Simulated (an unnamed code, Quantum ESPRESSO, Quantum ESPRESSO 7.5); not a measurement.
# Charging Pb(111), 5 layers

How does the Fermi level of Pb(111), 5 layers move as charge is added against a counter-electrode?

Method: plane-wave DFT, PBEsol, GBRV ultrasoft pseudopotentials (geometry by the unnamed code with PAW datasets; geometry under PBE), in Quantum ESPRESSO 7.5.

The experiments to compare with:

For Pb (polycrystalline sample, no single face), “Anisotropic work function of elemental crystals” (2019, arxiv:1902.07811) quotes earlier work: work function, loosely compared (polycrystalline sample, no single face) 4.25 eV.

## Step 1: The structure

The cell holds 5 atoms: 5 Pb. Cell: a = 3.500 Å, b = 3.500 Å, c = 26.432 Å, α = 90.0°, β = 90.0°, γ = 60.0°. It derives from Pb. Vacuum lies along c.

## Step 2: Relaxation with the unnamed code

The geometry comes first, from a plane-wave PAW code, so that the later runs on this slab share one structure.

The input, input.yaml:

```yaml
crystal:
  lattice:
    - [3.5001785669, 0.0, 0.0]
    - [1.7500892834, 3.0312435567, 0.0]
    - [0.0, 0.0, 26.43153533]
  atoms:
    - { symbol: Pb, position: [0.6666666667, 0.6666666667, 0.2837519617] }
    - { symbol: Pb, position: [0.0, 0.0, 0.3918759808] }
    - { symbol: Pb, position: [0.3333333333, 0.3333333333, 0.5] }
    - { symbol: Pb, position: [0.6666666667, 0.6666666667, 0.6081240192] }
    - { symbol: Pb, position: [0.0, 0.0, 0.7162480383] }
kpoints:
  mp_grid: { grid: [12, 12, 1] }
hamiltonian:
  xc: pbe
scf:
  occupations: { method: fermi_dirac, width: 0.1 }
  convergence: { dr2_threshold: 1.0e-08 }
efield:
  axis: 3
  dipole_correction: true
  ramp_position: 0.97
  ramp_width: 0.04
relax:
  f_tol: 0.01
  constraints: [{ sites: [0, 1, 2] }]
output:
  write_potential: true
  write_density: true
  volumetric_format: npy
```

Run with:

```console
> dft run input.yaml --threads 4 --pin off --max-ram 8192MiB --backend cpu --events-out ev --progress --plain --runs-dir out
```

Numbers of over 12 decimals in the logs are rounded to 6 here.

The log of the run:

```text
Engine: dft, aarch64-unknown-linux-gnu
Pseudopotentials: kind: paw
Pseudopotential: Pb, paw, valence charge 14, recommended cutoff 420 eV (normal), Pb.paw
Functional definition: PBE
  parameter kappa = 0.804
  parameter beta = 0.066725
  exchange = pbe_x(kappa = kappa, mu = beta*pi^2/3)
  correlation = pbe_c(beta = beta)
Crystal: 5 atoms, lattice volume = 280.436 Å³
Basis set: ecut = 420 eV, 5471 PW (Γ), exchange–correlation on 48×48×360 points (8 copies of the dense FFT grid, shifted against one another)
Bands: 42, of which v1, the nominal top of the filled ones, is band 35 counted from 1 (34 counted from 0)
Symmetry: 6 space group operations
k-points: 19 of 144 (time reversal used)
Non-local potential: Pb, projectors of the file, l = 0: 2, l = 1: 2, l = 2: 2, l = 3: 2
PAW form: soft (Blöchl's): semilocal exchange-correlation on the pseudo side does not see the compensation charge
PAW one-centre angular grid: Pb, 590 points (default); XC on 64 Gauss nodes
Initial density: superposition of atomic densities (neutral atoms: chi_scale 0, normalization atom), corrected by the library's trained network
Initial wavefunctions: pseudopotential atomic-orbital guess
Functional: x = pbe(κ = 0.804, μ = 0.219515), c = pbe(β = 0.066725)
SCF iter   1: F=—  HF=-59531.679828 eV  |F-HF|=—  |Δ(HF+E_count)|=         —  Δρ=9.97e-4  dr2=6.92e-2  ethr=1.77e-3  p=0.002 e·Å  D=9.92e-4 V/Å  ΔV_dip=-0.03 eV  dr2_dipole=1.01e-3  V_vac-E_F(+/−)=3.64/3.67 eV  ⟨swp⟩=8.5  Hψ=3519  notcnv=0
efield: sawtooth ramp at fractional position 0.9700 (set: `efield.ramp_position`, or a place that a band, a saddle search or an elastic batch's reference lends), width 0.0400; the density the first Hamiltonian is built on has a dipole p = 0.002 e·Å; the dipole correction subtracts the counter field D = 9.92e-4 V/Å, which shifts the + side's vacuum level by -0.03 eV against the − side's; the planar-averaged density in the ramp window peaks in size at 3.5e-5 e/Å³
preconditioner: auto → LDOS  [metal: Δε(μ)=0.051 eV  Ē_g=15.813 eV  σ=0.100 eV  W_gap=0.13  n_scr=48 (ndim 8)  ℏωp=18.6 eV  f_vac=0.420  D(μ)=3.30/eV (n_scr^D=12)  β→1.0]
SCF iter   2: F=—  HF=-59531.678860 eV  |F-HF|=—  |Δ(HF+E_count)|=   9.69e-4  Δρ=4.38e-4  dr2=1.23e-3  ethr=9.88e-5  p=0.000 e·Å  D=2.36e-4 V/Å  ΔV_dip=-0.01 eV  dr2_dipole=2.99e-5  V_vac-E_F(+/−)=3.67/3.68 eV  ⟨swp⟩=1.9  Hψ=1056  notcnv=0  defer=5
SCF iter   3: F=—  HF=-59531.678910 eV  |F-HF|=—  |Δ(HF+E_count)|=   5.06e-5  Δρ=3.53e-4  dr2=1.13e-3  ethr=1.76e-6  p=0.000 e·Å  D=9.71e-5 V/Å  ΔV_dip=-0.00 eV  dr2_dipole=3.25e-6  V_vac-E_F(+/−)=3.69/3.69 eV  ⟨swp⟩=2.2  Hψ=1497  notcnv=0  defer=5
SCF iter   4: F=—  HF=-59531.678757 eV  |F-HF|=—  |Δ(HF+E_count)|=   1.53e-4  Δρ=5.11e-5  dr2=1.30e-5  ethr=1.61e-6  p=0.000 e·Å  D=4.85e-5 V/Å  ΔV_dip=-0.00 eV  dr2_dipole=1.28e-8  V_vac-E_F(+/−)=3.69/3.69 eV  ⟨swp⟩=2.7  Hψ=1486  notcnv=0  defer=5
SCF iter   5: F=—  HF=-59531.678744 eV  |F-HF|=—  |Δ(HF+E_count)|=   1.28e-5  Δρ=1.62e-5  dr2=2.06e-6  ethr=1.85e-8  p=0.000 e·Å  D=2.49e-5 V/Å  ΔV_dip=-0.00 eV  dr2_dipole=5.22e-9  V_vac-E_F(+/−)=3.69/3.69 eV  ⟨swp⟩=2.0  Hψ=1453  notcnv=0  defer=5
SCF iter   6: F=—  HF=-59531.678780 eV  |F-HF|=—  |Δ(HF+E_count)|=   3.52e-5  Δρ=3.89e-6  dr2=1.75e-7  ethr=2.94e-9  p=0.000 e·Å  D=1.38e-5 V/Å  ΔV_dip=-0.00 eV  dr2_dipole=4.77e-10  V_vac-E_F(+/−)=3.69/3.69 eV  ⟨swp⟩=2.1  Hψ=1448  notcnv=0  defer=5
SCF iter   7: F=-59531.678780 eV  HF=-59531.678780 eV  |F-HF|=2.18e-9  |Δ(HF+E_count)|=   2.68e-8  Δρ=1.13e-6  dr2=6.84e-9  ethr=1.43e-11  p=0.000 e·Å  D=6.06e-6 V/Å  ΔV_dip=-0.00 eV  dr2_dipole=8.09e-12  V_vac-E_F(+/−)=3.69/3.69 eV  ⟨swp⟩=8.3  Hψ=6157  notcnv=0
SCF 1 converged in 7 iterations: F = -59531.678780 eV  dr2 = 6.84e-9
  greatest PAW one-centre occupation: 0.979 electrons in one spin orbital (limit 2), on the Pb atom at site 0 (counted from 0), in its partial waves of l = 2
relax step   1: F+E_penalty+E_count = -59531.67877953 eV  Δ(F+E_penalty+E_count) = +0.000e0 eV  max|allowed force component| = 2.186e-1 eV/Å  Δτ_max = 0.0000 Å  (7 SCF iters, accepted)
Initial density: handed on by an earlier stage of this run
Initial wavefunctions: those handed on with the density
iter 1 solved again at ethr=2.98e-5 eV; its pass at ethr=3.10e-3 eV (dr2=2.09e-2 eV) is discarded
SCF iter   1: F=—  HF=-59531.694860 eV  |F-HF|=—  |Δ(HF+E_count)|=         —  Δρ=1.14e-3  dr2=1.84e-2  ethr=2.98e-5  p=0.000 e·Å  D=6.08e-6 V/Å  ΔV_dip=-0.00 eV  dr2_dipole=1.11e-3  V_vac-E_F(+/−)=3.70/3.70 eV  ⟨swp⟩=1.5  Hψ=3034  notcnv=0  defer=8
efield: sawtooth ramp at fractional position 0.9700 (set: `efield.ramp_position`, or a place that a band, a saddle search or an elastic batch's reference lends), width 0.0400; the density the first Hamiltonian is built on has a dipole p = 0.000 e·Å; the dipole correction subtracts the counter field D = 6.08e-6 V/Å, which shifts the + side's vacuum level by -0.00 eV against the − side's; the planar-averaged density in the ramp window peaks in size at 2.5e-6 e/Å³
preconditioner: auto → LDOS  [metal: Δε(μ)=0.051 eV  Ē_g=15.792 eV  σ=0.100 eV  W_gap=0.13  n_scr=48 (ndim 8)  ℏωp=18.6 eV  f_vac=0.416  D(μ)=3.32/eV (n_scr^D=12)  β→1.0]
SCF iter   2: F=—  HF=-59531.693644 eV  |F-HF|=—  |Δ(HF+E_count)|=   1.22e-3  Δρ=3.88e-4  dr2=3.51e-3  ethr=2.62e-5  p=-0.000 e·Å  D=-2.42e-4 V/Å  ΔV_dip=0.01 eV  dr2_dipole=1.19e-3  V_vac-E_F(+/−)=3.72/3.71 eV  ⟨swp⟩=1.7  Hψ=827  notcnv=0  defer=8
SCF iter   3: F=—  HF=-59531.693633 eV  |F-HF|=—  |Δ(HF+E_count)|=   1.10e-5  Δρ=3.11e-4  dr2=4.03e-4  ethr=5.01e-6  p=-0.000 e·Å  D=-1.28e-4 V/Å  ΔV_dip=0.00 eV  dr2_dipole=2.38e-6  V_vac-E_F(+/−)=3.72/3.71 eV  ⟨swp⟩=2.3  Hψ=1373  notcnv=0  defer=8
SCF iter   4: F=—  HF=-59531.693523 eV  |F-HF|=—  |Δ(HF+E_count)|=   1.10e-4  Δρ=7.33e-5  dr2=5.08e-5  ethr=5.76e-7  p=-0.000 e·Å  D=-1.87e-4 V/Å  ΔV_dip=0.00 eV  dr2_dipole=9.53e-6  V_vac-E_F(+/−)=3.72/3.71 eV  ⟨swp⟩=2.1  Hψ=1464  notcnv=0  defer=8
SCF iter   5: F=—  HF=-59531.693503 eV  |F-HF|=—  |Δ(HF+E_count)|=   2.03e-5  Δρ=1.42e-5  dr2=1.85e-6  ethr=7.26e-8  p=-0.000 e·Å  D=-1.71e-4 V/Å  ΔV_dip=0.00 eV  dr2_dipole=6.18e-7  V_vac-E_F(+/−)=3.72/3.71 eV  ⟨swp⟩=2.1  Hψ=1230  notcnv=0  defer=8
SCF iter   6: F=—  HF=-59531.693538 eV  |F-HF|=—  |Δ(HF+E_count)|=   3.55e-5  Δρ=3.72e-6  dr2=1.22e-7  ethr=2.64e-9  p=-0.000 e·Å  D=-1.71e-4 V/Å  ΔV_dip=0.00 eV  dr2_dipole=2.42e-9  V_vac-E_F(+/−)=3.72/3.71 eV  ⟨swp⟩=2.8  Hψ=1484  notcnv=0  defer=8
[...]
SCF iter   2: F=—  HF=-59531.694702 eV  |F-HF|=—  |Δ(HF+E_count)|=   1.17e-4  Δρ=1.42e-4  dr2=7.82e-4  ethr=3.61e-6  p=-0.000 e·Å  D=-1.91e-4 V/Å  ΔV_dip=0.01 eV  dr2_dipole=4.56e-4  V_vac-E_F(+/−)=3.73/3.72 eV  ⟨swp⟩=1.3  Hψ=958  notcnv=0  defer=7
SCF iter   3: F=—  HF=-59531.694684 eV  |F-HF|=—  |Δ(HF+E_count)|=   1.78e-5  Δρ=6.31e-5  dr2=5.52e-5  ethr=1.12e-6  p=-0.000 e·Å  D=-1.37e-4 V/Å  ΔV_dip=0.00 eV  dr2_dipole=3.60e-5  V_vac-E_F(+/−)=3.73/3.72 eV  ⟨swp⟩=1.6  Hψ=913  notcnv=0  defer=7
SCF iter   4: F=—  HF=-59531.694672 eV  |F-HF|=—  |Δ(HF+E_count)|=   1.22e-5  Δρ=5.22e-5  dr2=1.96e-5  ethr=7.88e-8  p=-0.000 e·Å  D=-1.32e-4 V/Å  ΔV_dip=0.00 eV  dr2_dipole=3.06e-6  V_vac-E_F(+/−)=3.73/3.72 eV  ⟨swp⟩=2.1  Hψ=1450  notcnv=0  defer=7
SCF iter   5: F=—  HF=-59531.694665 eV  |F-HF|=—  |Δ(HF+E_count)|=   6.90e-6  Δρ=4.95e-6  dr2=1.64e-7  ethr=2.80e-8  p=-0.000 e·Å  D=-1.18e-4 V/Å  ΔV_dip=0.00 eV  dr2_dipole=3.49e-10  V_vac-E_F(+/−)=3.73/3.72 eV  ⟨swp⟩=2.0  Hψ=1433  notcnv=0  defer=7
SCF iter   6: F=—  HF=-59531.694702 eV  |F-HF|=—  |Δ(HF+E_count)|=   3.62e-5  Δρ=1.51e-6  dr2=2.30e-8  ethr=2.35e-10  p=-0.000 e·Å  D=-1.18e-4 V/Å  ΔV_dip=0.00 eV  dr2_dipole=7.83e-9  V_vac-E_F(+/−)=3.73/3.72 eV  ⟨swp⟩=2.1  Hψ=1471  notcnv=0  defer=7
SCF iter   7: F=-59531.694702 eV  HF=-59531.694702 eV  |F-HF|=9.75e-10  |Δ(HF+E_count)|=   3.71e-9  Δρ=6.62e-7  dr2=2.05e-9  ethr=1.43e-11  p=-0.000 e·Å  D=-1.16e-4 V/Å  ΔV_dip=0.00 eV  dr2_dipole=6.77e-13  V_vac-E_F(+/−)=3.73/3.72 eV  ⟨swp⟩=9.2  Hψ=5384  notcnv=0
SCF 3 converged in 7 iterations: F = -59531.694702 eV  dr2 = 2.05e-9
relax step   3: F+E_penalty+E_count = -59531.69470158 eV  Δ(F+E_penalty+E_count) = -1.163e-3 eV  max|allowed force component| = 9.089e-3 eV/Å  Δτ_max = 0.0425 Å  (7 SCF iters, accepted)
SCF iter   1: F=—  HF=-59531.694732 eV  |F-HF|=—  |Δ(HF+E_count)|=         —  Δρ=9.55e-5  dr2=1.09e-4  ethr=2.01e-6  p=-0.000 e·Å  D=-1.16e-4 V/Å  ΔV_dip=0.00 eV  dr2_dipole=7.31e-7  V_vac-E_F(+/−)=3.73/3.73 eV  ⟨swp⟩=3.3  Hψ=1866  notcnv=0  defer=12
efield: sawtooth ramp at fractional position 0.9700 (set: `efield.ramp_position`, or a place that a band, a saddle search or an elastic batch's reference lends), width 0.0400; the density the first Hamiltonian is built on has a dipole p = -0.000 e·Å; the dipole correction subtracts the counter field D = -1.16e-4 V/Å, which shifts the + side's vacuum level by +0.00 eV against the − side's; the planar-averaged density in the ramp window peaks in size at 3.5e-6 e/Å³
preconditioner: auto → LDOS  [metal: Δε(μ)=0.060 eV  Ē_g=15.792 eV  σ=0.100 eV  W_gap=0.15  n_scr=48 (ndim 8)  ℏωp=18.6 eV  f_vac=0.414  D(μ)=3.28/eV (n_scr^D=12)  β→1.0]
SCF iter   2: F=—  HF=-59531.694725 eV  |F-HF|=—  |Δ(HF+E_count)|=   7.32e-6  Δρ=3.13e-5  dr2=2.49e-5  ethr=1.55e-7  p=-0.000 e·Å  D=-1.09e-4 V/Å  ΔV_dip=0.00 eV  dr2_dipole=1.07e-5  V_vac-E_F(+/−)=3.73/3.73 eV  ⟨swp⟩=1.4  Hψ=963  notcnv=0  defer=12
SCF iter   3: F=—  HF=-59531.694714 eV  |F-HF|=—  |Δ(HF+E_count)|=   1.11e-5  Δρ=1.98e-5  dr2=1.68e-6  ethr=3.55e-8  p=-0.000 e·Å  D=-9.88e-5 V/Å  ΔV_dip=0.00 eV  dr2_dipole=1.66e-7  V_vac-E_F(+/−)=3.73/3.73 eV  ⟨swp⟩=2.1  Hψ=1194  notcnv=0  defer=12
SCF iter   4: F=—  HF=-59531.694749 eV  |F-HF|=—  |Δ(HF+E_count)|=   3.57e-5  Δρ=8.91e-6  dr2=6.34e-7  ethr=2.40e-9  p=-0.000 e·Å  D=-9.94e-5 V/Å  ΔV_dip=0.00 eV  dr2_dipole=9.16e-8  V_vac-E_F(+/−)=3.73/3.73 eV  ⟨swp⟩=2.1  Hψ=1472  notcnv=0  defer=12
SCF iter   5: F=—  HF=-59531.694749 eV  |F-HF|=—  |Δ(HF+E_count)|=   6.39e-8  Δρ=4.78e-6  dr2=1.84e-7  ethr=9.05e-10  p=-0.000 e·Å  D=-9.78e-5 V/Å  ΔV_dip=0.00 eV  dr2_dipole=3.36e-8  V_vac-E_F(+/−)=3.73/3.73 eV  ⟨swp⟩=1.4  Hψ=894  notcnv=0  defer=12
SCF iter   6: F=—  HF=-59531.694749 eV  |F-HF|=—  |Δ(HF+E_count)|=   1.59e-8  Δρ=1.15e-6  dr2=1.21e-8  ethr=2.63e-10  p=-0.000 e·Å  D=-9.72e-5 V/Å  ΔV_dip=0.00 eV  dr2_dipole=1.64e-9  V_vac-E_F(+/−)=3.73/3.73 eV  ⟨swp⟩=2.6  Hψ=1448  notcnv=0  defer=12
SCF iter   7: F=-59531.694749 eV  HF=-59531.694749 eV  |F-HF|=4.07e-10  |Δ(HF+E_count)|=  7.57e-10  Δρ=2.55e-7  dr2=5.29e-10  ethr=1.43e-11  p=-0.000 e·Å  D=-9.69e-5 V/Å  ΔV_dip=0.00 eV  dr2_dipole=3.75e-11  V_vac-E_F(+/−)=3.73/3.73 eV  ⟨swp⟩=8.7  Hψ=5155  notcnv=0
SCF 4 converged in 7 iterations: F = -59531.694749 eV  dr2 = 5.29e-10
relax step   4: F+E_penalty+E_count = -59531.69474914 eV  Δ(F+E_penalty+E_count) = -4.757e-5 eV  max|allowed force component| = 6.537e-4 eV/Å  Δτ_max = 0.0101 Å  (7 SCF iters, accepted)
NSCF: frozen V_eff on 19 k-points
the band table was solved once a step of the walk had ended and its energy, with any forces and stress, was formed, with the checks that follow a solve (3676 applications of the Hamiltonian). They found nothing against the state; the energy, forces and stress were not computed again (output.eigenvalues in the input reference)
WARN: The input density's exchange-correlation potential varies sharply where the density is thin. Do not read a vacuum level from v_tot or v_xc, or from such a field of the output density. On a cell that repeats whose density bears no net charge and no dipole along the vacuum's axis use v_es (v_loc + v_h of the components); under efield.dipole_correction with no amplitude use v_es + v_field, which holds any external [...]
SCF converged after 7 iterations
Free energy (F): -59531.694749 eV
Harris-Foulkes:  -59531.694749 eV  (|F-HF|=4.07e-10)
Internal energy: -59531.588235 eV  (E = F + TS)
E sigma→0 (E₀):  -59531.641492 eV
Entropy (-TS):   -0.106515 eV (-21.303 meV/atom)
Fermi energy:    4.259587 eV
Dipole field:    D = -0.000104 V/Å  (p = -0.000161 e·Å, saw-weighted, corrected)
Work function:   Φ+ = 3.7300 eV   Φ− = 3.7274 eV
Levels:          The Fermi level and band energies are counted from a zero that moves with the ramp; work functions are not
--- Per-component energies (eV) ---
  E_band       = -654.209393
  E_kinetic    = 1442.696539
  E_local      = -43810.820721  (includes V_loc(G=0)·N_el)
  E_nonlocal   = 1747.590424
  E_hartree    = 21150.114590
  E_xc         = -1102.687561
  E_vxc        = -660.762157  (∫ρ·V_xc dr)
  E_paw        = -52027.445042  (= ΣΔE_a)
  E_vpaw       = -1673.148517  (= ΣTr[D̂ρ^β])
  E_aug_tail   = 0.000238  (compensation charges beyond the density's cutoff)
  E_efield     = 0.000000  (sawtooth field / dipole correction)
  E_vefield    = 0.002409  (∫n·V_field dr)
  E_ewald      = 13068.963298
  E_smearing   = -0.106515  (= −TS)
  E_closure    = -0.000000  (closes the sum)
  Σ components = -59531.694749   (vs F -59531.694749, Δ=0.00e0)
--- Forces (eV/Å), atoms counted from 1 ---
  atom   1  Pb     0.00000000     0.00000000     0.02805846
  atom   2  Pb    -0.00000000    -0.00000000    -0.19141098
  atom   3  Pb     0.00000000    -0.00000000     0.16280035
  atom   4  Pb     0.00000000     0.00000000     0.00065368
  atom   5  Pb    -0.00000000    -0.00000000    -0.00010443
  max |Σ_I F_I| component: 2.93e-6 eV/Å
--- Band table (eV; the first three rows and the last of 19) ---
  k-point 0: bands = [... 31 lower, 1.9936, 3.9590, 6.0349, 7.4701, 7.7740, 9.1618, 9.2896, 10.0035, ... 3 higher]
  k-point 1: bands = [... 31 lower, 2.1112, 4.0513, 6.1032, 7.5548, 7.8685, 8.6663, 8.9897, 9.1456, ... 3 higher]
  k-point 2: bands = [... 31 lower, 2.4477, 4.2744, 6.0508, 6.5171, 7.0057, 7.2956, 7.8960, 8.2126, ... 3 higher]
  k-point 18: bands = [... 31 lower, 1.9194, 1.9851, 2.2656, 2.6949, 2.6964, 3.3873, 3.5675, 3.6199, ... 3 higher]
--- Relaxed structure (4 steps of the walk, 4 accepted, 0 SCFs on fresh bases) ---
  F+E_penalty+E_count = -59531.69474914 eV   max|allowed force component| = 6.537e-4 eV/Å
  atoms:
    - { symbol: Pb, position: [0.666667, 0.666667, 0.283752] }
    - { symbol: Pb, position: [0.0, 0.0, 0.391876] }
    - { symbol: Pb, position: [0.333333, 0.333333, 0.500000] }
    - { symbol: Pb, position: [0.666667, 0.666667, 0.614921] }
    - { symbol: Pb, position: [2.8335196138240695e-18, 0, 0.722102] }
```

Run time: 16 s. Hardware: 4 threads of Arm Neoverse V2, shared host; peak memory 0.66 GiB.

The steps of the relaxation:

```tsv
step	energy less that of the first step (eV)	largest force component (eV/Å)
1	0.0000	0.2186
2	-0.0148	0.0469
3	-0.0159	0.0091
4	-0.0160	0.0007
```

The atoms that moved most (Å):

```tsv
atom	dx	dy	dz	length
Pb4	0.000	0.000	0.180	0.180
Pb5	0.000	0.000	0.155	0.155
```

Final coordinates:

```xyz
5
Lattice="3.5002 0.0000 0.0000 1.7501 3.0312 0.0000 0.0000 0.0000 26.4315" Properties=species:S:1:pos:R:3
Pb    3.5002    2.0208    7.5000
Pb    0.0000    0.0000   10.3579
Pb    1.7501    1.0104   13.2158
Pb    3.5002    2.0208   16.2533
Pb    0.0000    0.0000   19.0863
```

The relaxation lowers the energy by 3 meV an atom. Held were the atoms numbered 1, 2 and 3; the forces quoted are those on the free ones.

Numbers from this step:

- free energy: -59531.6947 eV
- energy at zero smearing: -59531.6415 eV
- smearing term TS: 0.1065 eV
- Fermi energy: 4.260 eV
- symmetry operations: 6
- work function of the upper face: 3.730 eV
- work function of the lower face: 3.727 eV
- dipole along the normal: -1.61e-4 e·Å

(Part 1 of 6 ends here.)

[Logs are printed without paths, hosts, clocks, repeated set-up lines and the standing remarks that a program may print on its own settings, such as how far it seeks lower states.]

[Hosts, paths, dates, database ids (printed as entryN), source tags and the programs' standing remarks are cut or masked in the printed files.]

[Maps of the electrostatic potential energy from the unnamed code leave out the sawtooth potential of an applied field or a dipole correction, so their vacuum need not be flat; planar profiles and work functions include it.]
